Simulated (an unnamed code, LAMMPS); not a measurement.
# Amorphous carbon (111 atoms): cost and accuracy of settings

One fixed geometry of amorphous carbon (111 atoms) is solved on a ladder of settings. A setting counts as converged where the r.m.s. difference of forces stays under 1 % of the r.m.s. force.

Program: the unnamed code. Level of theory: Kohn-Sham DFT, PBE, PAW (set soft_2), plane waves. Results are calculated unless marked as measured.

Most raw output is cut from this account.

## Step 1: The starting structure

The cell holds 111 atoms: 111 C. Its edges and angles: a = 9.804 Å, b = 9.804 Å, c = 9.804 Å, α = 90.0°, β = 90.0°, γ = 90.0°. 111 atoms (111 C) placed at random at 2.35 g/cm³, melted at 6000 K for 10 ps at fixed volume with the Tersoff potential (Tersoff, Phys. Rev. B 39, 5566 (1989)). Quenched from 6000 K to 500 K at 200 K/ps and fixed volume, held 5 ps.

Limits known from the start: The quench rate of 200 K/ps far exceeds what a furnace or splat quench reaches, so expect more defects and frozen-in strain than in a real sample. The network of bonds at the start is that of the classical potential that made the cell, and needn't be the one that DFT or experiment would give.

## Step 2: How the cell was made

A classical potential makes the cell, at a small fraction of what the same run would cost in DFT.

This step: classical MD, Tersoff potential (Tersoff, Phys. Rev. B 39, 5566 (1989)) (LAMMPS 22 Jul 2025 - Update 4).

Contents of in.lmp:

```
# melt-quench of C111
units metal
atom_style atomic
boundary p p p
region box block 0 9.8044 0 9.8044 0 9.8044
create_box 1 box
mass 1 12.0110   # C
create_atoms 1 random 111 765942 NULL overlap 1.47 maxtry 2000
pair_style tersoff
pair_coeff * * SiCGe.tersoff C
neigh_modify delay 0 every 1 check yes
thermo_style custom step time temp pe press density
thermo_modify norm yes
timestep 0.0005
thermo 100
min_style cg
minimize 1e-4 1e-4 200 2000
reset_timestep 0
velocity all create 6000 765943 mom yes dist gaussian
fix lim all nve/limit 0.05
fix lan all langevin 6000 6000 0.05 765944 zero yes
thermo 500
run 1000 post no
unfix lim
unfix lan
thermo 3333
fix md all nvt temp 6000 6000 0.05
run 20000 post no
unfix md
thermo 5500
fix md all nvt temp 6000 500 0.05
run 55000 post no
unfix md
thermo 5000
fix md all nvt temp 500 500 0.05
run 10000 post no
unfix md
write_dump all custom glass.dump id type xs ys zs modify sort id
```

The run is started by

```bash
> lmp -in in.lmp -log none -nocite
```

## Step 3: Plane-wave single point

This run is the reference for what follows, at a cutoff of 420 eV.

Contents of input.yaml:

```yaml
crystal:
  lattice:
    - [9.8044, 0.0, 0.0]
    - [0.0, 9.8044, 0.0]
    - [0.0, 0.0, 9.8044]
  atoms:
    - { symbol: C, position: [0.99617, 0.12833, 0.98269] }
    - { symbol: C, position: [0.89922, 0.88274, 0.27263] }
    - { symbol: C, position: [0.80427, 0.64381, 0.31798] }
    - { symbol: C, position: [0.49968, 0.12912, 0.03332] }
    - { symbol: C, position: [0.88984, 0.64017, 0.45246] }
    - { symbol: C, position: [0.64699, 0.44686, 0.5304] }
    - { symbol: C, position: [0.90113, 0.11494, 0.7121] }
    - { symbol: C, position: [0.04837, 0.86574, 0.77701] }
    - { symbol: C, position: [0.80151, 0.98135, 0.63409] }
    - { symbol: C, position: [0.7205, 0.33033, 0.93492] }
    - { symbol: C, position: [0.14403, 0.09053, 0.91686] }
    - { symbol: C, position: [0.34649, 0.01799, 0.21437] }
    - { symbol: C, position: [0.8811, 0.36408, 0.61196] }
    - { symbol: C, position: [0.55933, 0.4524, 0.10516] }
    - { symbol: C, position: [0.4707, 0.07669, 0.55242] }
    - { symbol: C, position: [0.89372, 0.8856, 0.98435] }
    - { symbol: C, position: [0.86158, 0.65951, 0.18512] }
    - { symbol: C, position: [0.29214, 0.73636, 0.01196] }
    - { symbol: C, position: [0.36402, 0.87113, 0.27288] }
    - { symbol: C, position: [0.95066, 0.64596, 0.88695] }
    - { symbol: C, position: [0.02177, 0.31587, 0.38229] }
    - { symbol: C, position: [0.31226, 0.88143, 0.42323] }
    - { symbol: C, position: [0.4996, 0.4129, 0.84985] }
    - { symbol: C, position: [0.59069, 0.46777, 0.3998] }
    - { symbol: C, position: [0.75548, 0.86262, 0.04381] }
    - { symbol: C, position: [0.00701, 0.96264, 0.20375] }
    - { symbol: C, position: [0.47674, 0.37042, 0.34365] }
    - { symbol: C, position: [0.01619, 0.56326, 0.45304] }
    - { symbol: C, position: [0.52255, 0.82747, 0.91475] }
    - { symbol: C, position: [0.66801, 0.34726, 0.06868] }
    - { symbol: C, position: [0.11927, 0.00902, 0.29657] }
    - { symbol: C, position: [0.4532, 0.73103, 0.01106] }
    - { symbol: C, position: [0.82704, 0.69588, 0.58575] }
    - { symbol: C, position: [0.44903, 0.56084, 0.64604] }
    - { symbol: C, position: [0.87198, 0.12556, 0.8632] }
    - { symbol: C, position: [0.87271, 0.4539, 0.73118] }
    - { symbol: C, position: [0.99949, 0.41654, 0.49608] }
    - { symbol: C, position: [0.34494, 0.43427, 0.67927] }
    - { symbol: C, position: [0.26875, 0.6877, 0.53817] }
    - { symbol: C, position: [0.90541, 0.8845, 0.42729] }
    - { symbol: C, position: [0.45163, 0.46032, 0.98815] }
    - { symbol: C, position: [0.61666, 0.58411, 0.14756] }
    - { symbol: C, position: [0.60365, 0.5464, 0.64252] }
    - { symbol: C, position: [0.28382, 0.46636, 0.02932] }
    - { symbol: C, position: [0.97659, 0.23669, 0.08786] }
    - { symbol: C, position: [0.76149, 0.61718, 0.07692] }
    - { symbol: C, position: [0.75263, 0.45434, 0.84316] }
    - { symbol: C, position: [0.37835, 0.19994, 0.55371] }
    - { symbol: C, position: [0.14078, 0.33092, 0.28483] }
    - { symbol: C, position: [0.9426, 0.8035, 0.86848] }
    - { symbol: C, position: [0.15304, 0.93142, 0.4186] }
    - { symbol: C, position: [0.55054, 0.14677, 0.30882] }
    - { symbol: C, position: [0.31334, 0.48031, 0.18861] }
    - { symbol: C, position: [0.07116, 0.8072, 0.62909] }
    - { symbol: C, position: [0.76756, 0.85482, 0.20465] }
    - { symbol: C, position: [0.12121, 0.27387, 0.63668] }
    - { symbol: C, position: [0.90166, 0.23298, 0.34208] }
    - { symbol: C, position: [0.57938, 0.07096, 0.6763] }
    - { symbol: C, position: [0.16795, 0.94433, 0.84857] }
    - { symbol: C, position: [0.86829, 0.22615, 0.18887] }
    - { symbol: C, position: [0.64064, 0.92388, 0.97175] }
    - { symbol: C, position: [0.55649, 0.06137, 0.42641] }
    - { symbol: C, position: [0.46369, 0.09781, 0.18919] }
    - { symbol: C, position: [0.66784, 0.95495, 0.68744] }
    - { symbol: C, position: [0.5124, 0.80146, 0.24754] }
    - { symbol: C, position: [0.36849, 0.2659, 0.40503] }
    - { symbol: C, position: [0.40507, 0.18944, 0.91937] }
    - { symbol: C, position: [0.51835, 0.69877, 0.13714] }
    - { symbol: C, position: [0.60319, 0.18624, 0.77191] }
    - { symbol: C, position: [0.12685, 0.70756, 0.24029] }
    - { symbol: C, position: [0.25286, 0.20795, 0.94646] }
    - { symbol: C, position: [0.65321, 0.24684, 0.30187] }
    - { symbol: C, position: [0.39331, 0.6897, 0.61081] }
    - { symbol: C, position: [0.64659, 0.86091, 0.29993] }
    - { symbol: C, position: [0.24438, 0.22955, 0.31009] }
    - { symbol: C, position: [0.40489, 0.92607, 0.54676] }
    - { symbol: C, position: [0.09735, 0.30545, 0.12816] }
    - { symbol: C, position: [0.78932, 0.94459, 0.49198] }
    [... 27 atom lines left out ...]
    - { symbol: C, position: [0.22396, 0.16474, 0.59156] }
    - { symbol: C, position: [0.44952, 0.82039, 0.65562] }
    - { symbol: C, position: [0.81035, 0.581, 0.93159] }
    - { symbol: C, position: [0.96602, 0.23933, 0.64522] }
    - { symbol: C, position: [0.03871, 0.88324, 0.50568] }
    - { symbol: C, position: [0.47372, 0.26885, 0.80337] }
kpoints:
  mp_grid: { grid: [2, 2, 2] }
hamiltonian:
  xc: pbe
scf:
  occupations: { method: fermi_dirac, width: 0.025 }
output:
  forces: true
  stress: true
  populations: true
  dos:
    method: { smearing: { sigma: 0.15 } }
    de: 0.1
    projected: { site_lists: { C: [C] } }
  eigenvalues: true
  write_density: true
  write_potential: true
  volumetric_format: npy
```

The run is started by

```bash
> dft run input.yaml --threads 4 --pin off --max-ram 8192MiB --backend cpu --events-out ev --progress --plain --runs-dir out
```

Wall time 2 min (4 threads of Arm Neoverse V2, shared host); peak memory 6.6 GiB; 7.7 min of CPU time.

The run gave:

* free energy: -27737.7670 eV
* free energy per atom: -249.8898 eV/atom
* SCF cycles: 12
* pressure: -22.06 GPa
* r.m.s. force component: 1.651 eV/Å
* longest force: 5.655 eV/Å
* Fermi energy: 7.572 eV
* levels partly filled by over 2 per cent: 20
* spilling of the projection: 0.007413

The r.m.s. force component of 1.7 eV/Å and the pressure of -22 GPa set the scale for the differences below.

## Step 4: Support functions high

The cell is solved in localised support functions. The level high gives here a grid of 60×60×60 points and a radius of 3.91 Å.

This step: Kohn-Sham DFT, PBE, PAW (set soft_2), localised support functions (high) (unnamed code).

input.yaml, the sections that differ from step 3:

```yaml
scf:
  occupations: { method: fermi_dirac, width: 0.025 }
  eigensolver: { kind: { support_functions: { accuracy: high } } }
  max_iter: 150
output:
  forces: true
  stress: true
  eigenvalues: true
# crystal, kpoints, hamiltonian: as in step 3
```

Run time: 7.1 min. Hardware: 4 threads; peak memory 4 GiB.

The program notes that the band table was not solved further than the SCF left it and it switched symmetry off.

Keys that differ from the reference: support_functions.accuracy = "high" and scf.max_iter = 150.

Forces differ from the reference by 0.80 meV/Å r.m.s., 0.048 % of their size, well within a tolerance of 1 %; the energy by -3.5 meV/atom. It took 7.1 min and 21 cycles; the reference's time can't be set against it, since the two runs asked for unlike analyses.

## Step 5: Cutoff 300 eV

The basis is cut, and this run measures the price in accuracy. It goes from 420 to 300 eV.

This step: Kohn-Sham DFT, PBE, PAW (set soft_2), plane waves (unnamed code).

input.yaml, the sections that differ from step 4:

```yaml
scf:
  occupations: { method: fermi_dirac, width: 0.025 }
output:
  forces: true
  stress: true
  populations: intrinsic
  dos:
    method: { smearing: { sigma: 0.1 } }
    de: 0.1
    projected: { site_lists: { C: [C] } }
  eigenvalues: true
basis:
  ecutwfc: "300 eV"
# crystal, kpoints, hamiltonian: as in step 4
```

Run time: 74 s. Hardware: 4 threads; peak memory 4.2 GiB.

The program notes that the cutoff lies under the one recommended for these potentials.

Forces differ from the reference by 70 meV/Å r.m.s., 4.2 % of their size, over a tolerance of 1 %; the energy by +113 meV/atom and the pressure by +0.24 GPa. The setting is coarser than the default on purpose.

## Step 6: Support functions low

The cell is solved in localised support functions. The level low gives here a grid of 48×48×48 points and a radius of 3.27 Å.

This step: Kohn-Sham DFT, PBE, PAW (set soft_2), localised support functions (low) (unnamed code).

input.yaml, the sections that differ from step 5:

```yaml
scf:
  occupations: { method: fermi_dirac, width: 0.025 }
  eigensolver: { kind: { support_functions: { accuracy: low } } }
  max_iter: 150
output:
  forces: true
  stress: true
  eigenvalues: true
# crystal, kpoints, hamiltonian: as in step 5
# basis: removed
```

Run time: 2.7 min. Hardware: 4 threads; peak memory 2 GiB; 9.9 min of CPU time.

Keys that differ from the reference: support_functions.accuracy = "low" and scf.max_iter = 150.

Forces differ from the reference by 0.95 meV/Å r.m.s., 0.058 % of their size, well within a tolerance of 1 %; the energy by -3.5 meV/atom. It took 2.7 min and 14 cycles; the reference's time can't be set against it, since the two runs asked for unlike analyses.

## Step 7: Γ point alone

Dropping to Γ tests how far the cell itself samples the zone.

This step: Kohn-Sham DFT, PBE, PAW (set soft_2), plane waves (unnamed code).

input.yaml, the sections that differ from step 6:

```yaml
kpoints:
  mp_grid: { grid: [1, 1, 1] }
scf:
  occupations: { method: fermi_dirac, width: 0.025 }
output:
  forces: true
  stress: true
  populations: true
  dos:
    method: { smearing: { sigma: 0.08 } }
    de: 0.1
    projected: { site_lists: { C: [C] } }
  eigenvalues: true
# crystal, hamiltonian: as in step 6
```

The job ended after 13 s (4 threads; peak memory 1.2 GiB; 50 s of CPU time).

Forces differ from the reference by 156 meV/Å r.m.s., 9.4 % of their size, far over a tolerance of 1 %; the energy by +1.7 meV/atom. The setting is coarser than the default on purpose.

## Step 8: Dispersion D3(BJ)

Semilocal functionals miss long-range dispersion, so a term for it is added. Such a term doesn't depend on the density, so the levels stay.

This step: Kohn-Sham DFT, PBE+D3(BJ), PAW (set soft_2), plane waves (unnamed code).

input.yaml, the sections that differ from step 7:

```yaml
kpoints:
  mp_grid: { grid: [2, 2, 2] }
hamiltonian:
  xc: pbe
  dispersion: d3bj
output:
  forces: true
  stress: true
  populations: true
  dos:
    method: { smearing: { sigma: 0.1 } }
    de: 0.1
    projected: { site_lists: { C: [C] } }
  eigenvalues: true
# crystal, scf: as in step 7
```

It took 2 min on 4 threads; peak memory 6.6 GiB; 7.7 min of CPU time.

Forces differ from the reference by 57 meV/Å r.m.s., 3.5 % of their size; the pressure by -1.7 GPa.

## Step 9: Functional r2SCAN (500 eV)

The meta-GGA r2SCAN uses the kinetic energy density as well as the density and its gradient. Besides, the cutoff goes from 420 to 500 eV.

This step: Kohn-Sham DFT, r2SCAN, PAW (set soft_2), plane waves (unnamed code).

input.yaml, the sections that differ from step 8:

```yaml
hamiltonian:
  xc: r2scan
output:
  forces: true
  stress: true
  populations: intrinsic
  dos:
    method: { smearing: { sigma: 0.08 } }
    de: 0.1
    projected: { site_lists: { C: [C] } }
  eigenvalues: true
# crystal, kpoints, scf: as in step 8
```

Run time: 3.2 min. Hardware: 4 threads; peak memory 6.5 GiB.

The program notes that it cut back its work space to fit the memory limit.

Forces differ from the reference by 98 meV/Å r.m.s., 5.9 % of their size; the pressure by -3.6 GPa. It took 3.2 min and 13 cycles; the reference's time can't be set against it, since the two runs asked for unlike analyses.

## Step 10: Cost against change

Each row is set against the plane-wave reference (Kohn-Sham DFT, PBE, PAW (set soft_2), plane waves; r.m.s. force component 1.65 eV/Å). Energies are set beside the reference only for runs with its functional, potentials and electron count. The program adds a Pulay correction for the finite basis to its stress, so pressure follows the cutoff otherwise than in a code without one. Times are for 4 threads of Arm Neoverse V2, shared host. The reference's time includes the DOS and grids, which some other runs skip.

```tsv
run	Δ force, r.m.s. (meV/Å)	share of r.m.s. force (%)	Δ energy (meV/atom)	Δ pressure (GPa)	cycles	time	host memory (GiB)
reference	-	-	-	-	12	2 min	6.6
support functions high	0.798	0.0483	-3.51	-0.0189	21	7.1 min	4.0
cutoff 300 eV	70.1	4.25	113	0.242	12	74 s	4.2
support functions low	0.952	0.0576	-3.51	-0.0089	14	2.7 min	2.0
Γ point alone	156	9.42	1.73	0.002	12	13 s	1.2
dispersion D3(BJ)	57.1	3.46	-	-1.66	12	2 min	6.6
functional r2SCAN (500 eV)	98.1	5.94	-	-3.55	13	3.2 min	6.5
```

## Step 11: The reference in detail

The comparisons rest on this run, so its electronic structure is set out here.

Neighbours are counted within 1.85 Å (C-C).

Length of the force by element and coordination:

```tsv
element	coordination	atoms	mean length of the force (eV/Å)	spread	least	most
C	all	111	2.67	1.01	0.567	5.66
C	2	3	3.39	0.330	2.99	3.79
C	3	92	2.65	1.02	0.567	5.66
C	4	16	2.66	0.976	0.706	4.50
```

The mean of these charges, 0.030 e, is only the charge that the projection spills.

Löwdin charges by element and coordination (they lack the spilled electrons, 0.030 e an atom on average):

```tsv
element	coordination	atoms	mean charge (e)	spread	least	most
C	all	111	0.0297	0.0288	-0.110	0.0779
C	2	3	-0.0477	0.0553	-0.110	0.0246
C	3	92	0.0281	0.0244	-0.0434	0.0779
C	4	16	0.053	0.0071	0.0432	0.0659
```

States in the cell by windows of 1 eV, zero at the Fermi level; the larger projections on atomic orbitals stand beside the total:

```tsv
from (eV)	to (eV)	total	C p	C s
-14	-13	17.7	8.3	9.3
-13	-12	17.5	9.5	7.9
-12	-11	19.0	11.7	7.2
-11	-10	19.6	13.4	6.1
-10	-9	22.7	17.3	5.2
-9	-8	27.6	23.4	4.0
-8	-7	34.3	30.8	3.2
-7	-6	39.8	37.1	2.5
-6	-5	38.2	36.2	1.9
-5	-4	29.1	27.7	1.3
-4	-3	17.7	16.7	0.9
-3	-2	22.5	21.2	1.2
-2	-1	25.1	23.3	1.5
-1	0	26.0	24.0	1.7
0	1	26.3	24.3	1.6
1	2	21.4	19.5	1.5
2	3	22.7	20.3	1.8
3	4	16.9	14.8	1.6
4	5	13.0	10.3	2.0
```

Between -20 and -14 eV lie 86 more states.

The levels nearest the highest filled one (over half full), pooled over k-points and spins:

```tsv
level less the highest filled one (eV)	occupation
-0.0727	1.91
-0.0695	1.89
-0.0579	1.84
-0.0521	1.80
-0.0189	1.40
0	1.05
0.0045	0.958
0.008	0.889
0.0089	0.871
0.0169	0.718
0.0175	0.707
0.0246	0.584
```

[end of part 1 of 2]

[Logs are printed without paths, hosts, clocks, repeated set-up lines and the standing remarks that a program may print on its own settings, such as how far it seeks lower states.]

[Hosts, paths, dates, database ids (printed as entryN), source tags and the programs' standing remarks are cut or masked in the printed files.]
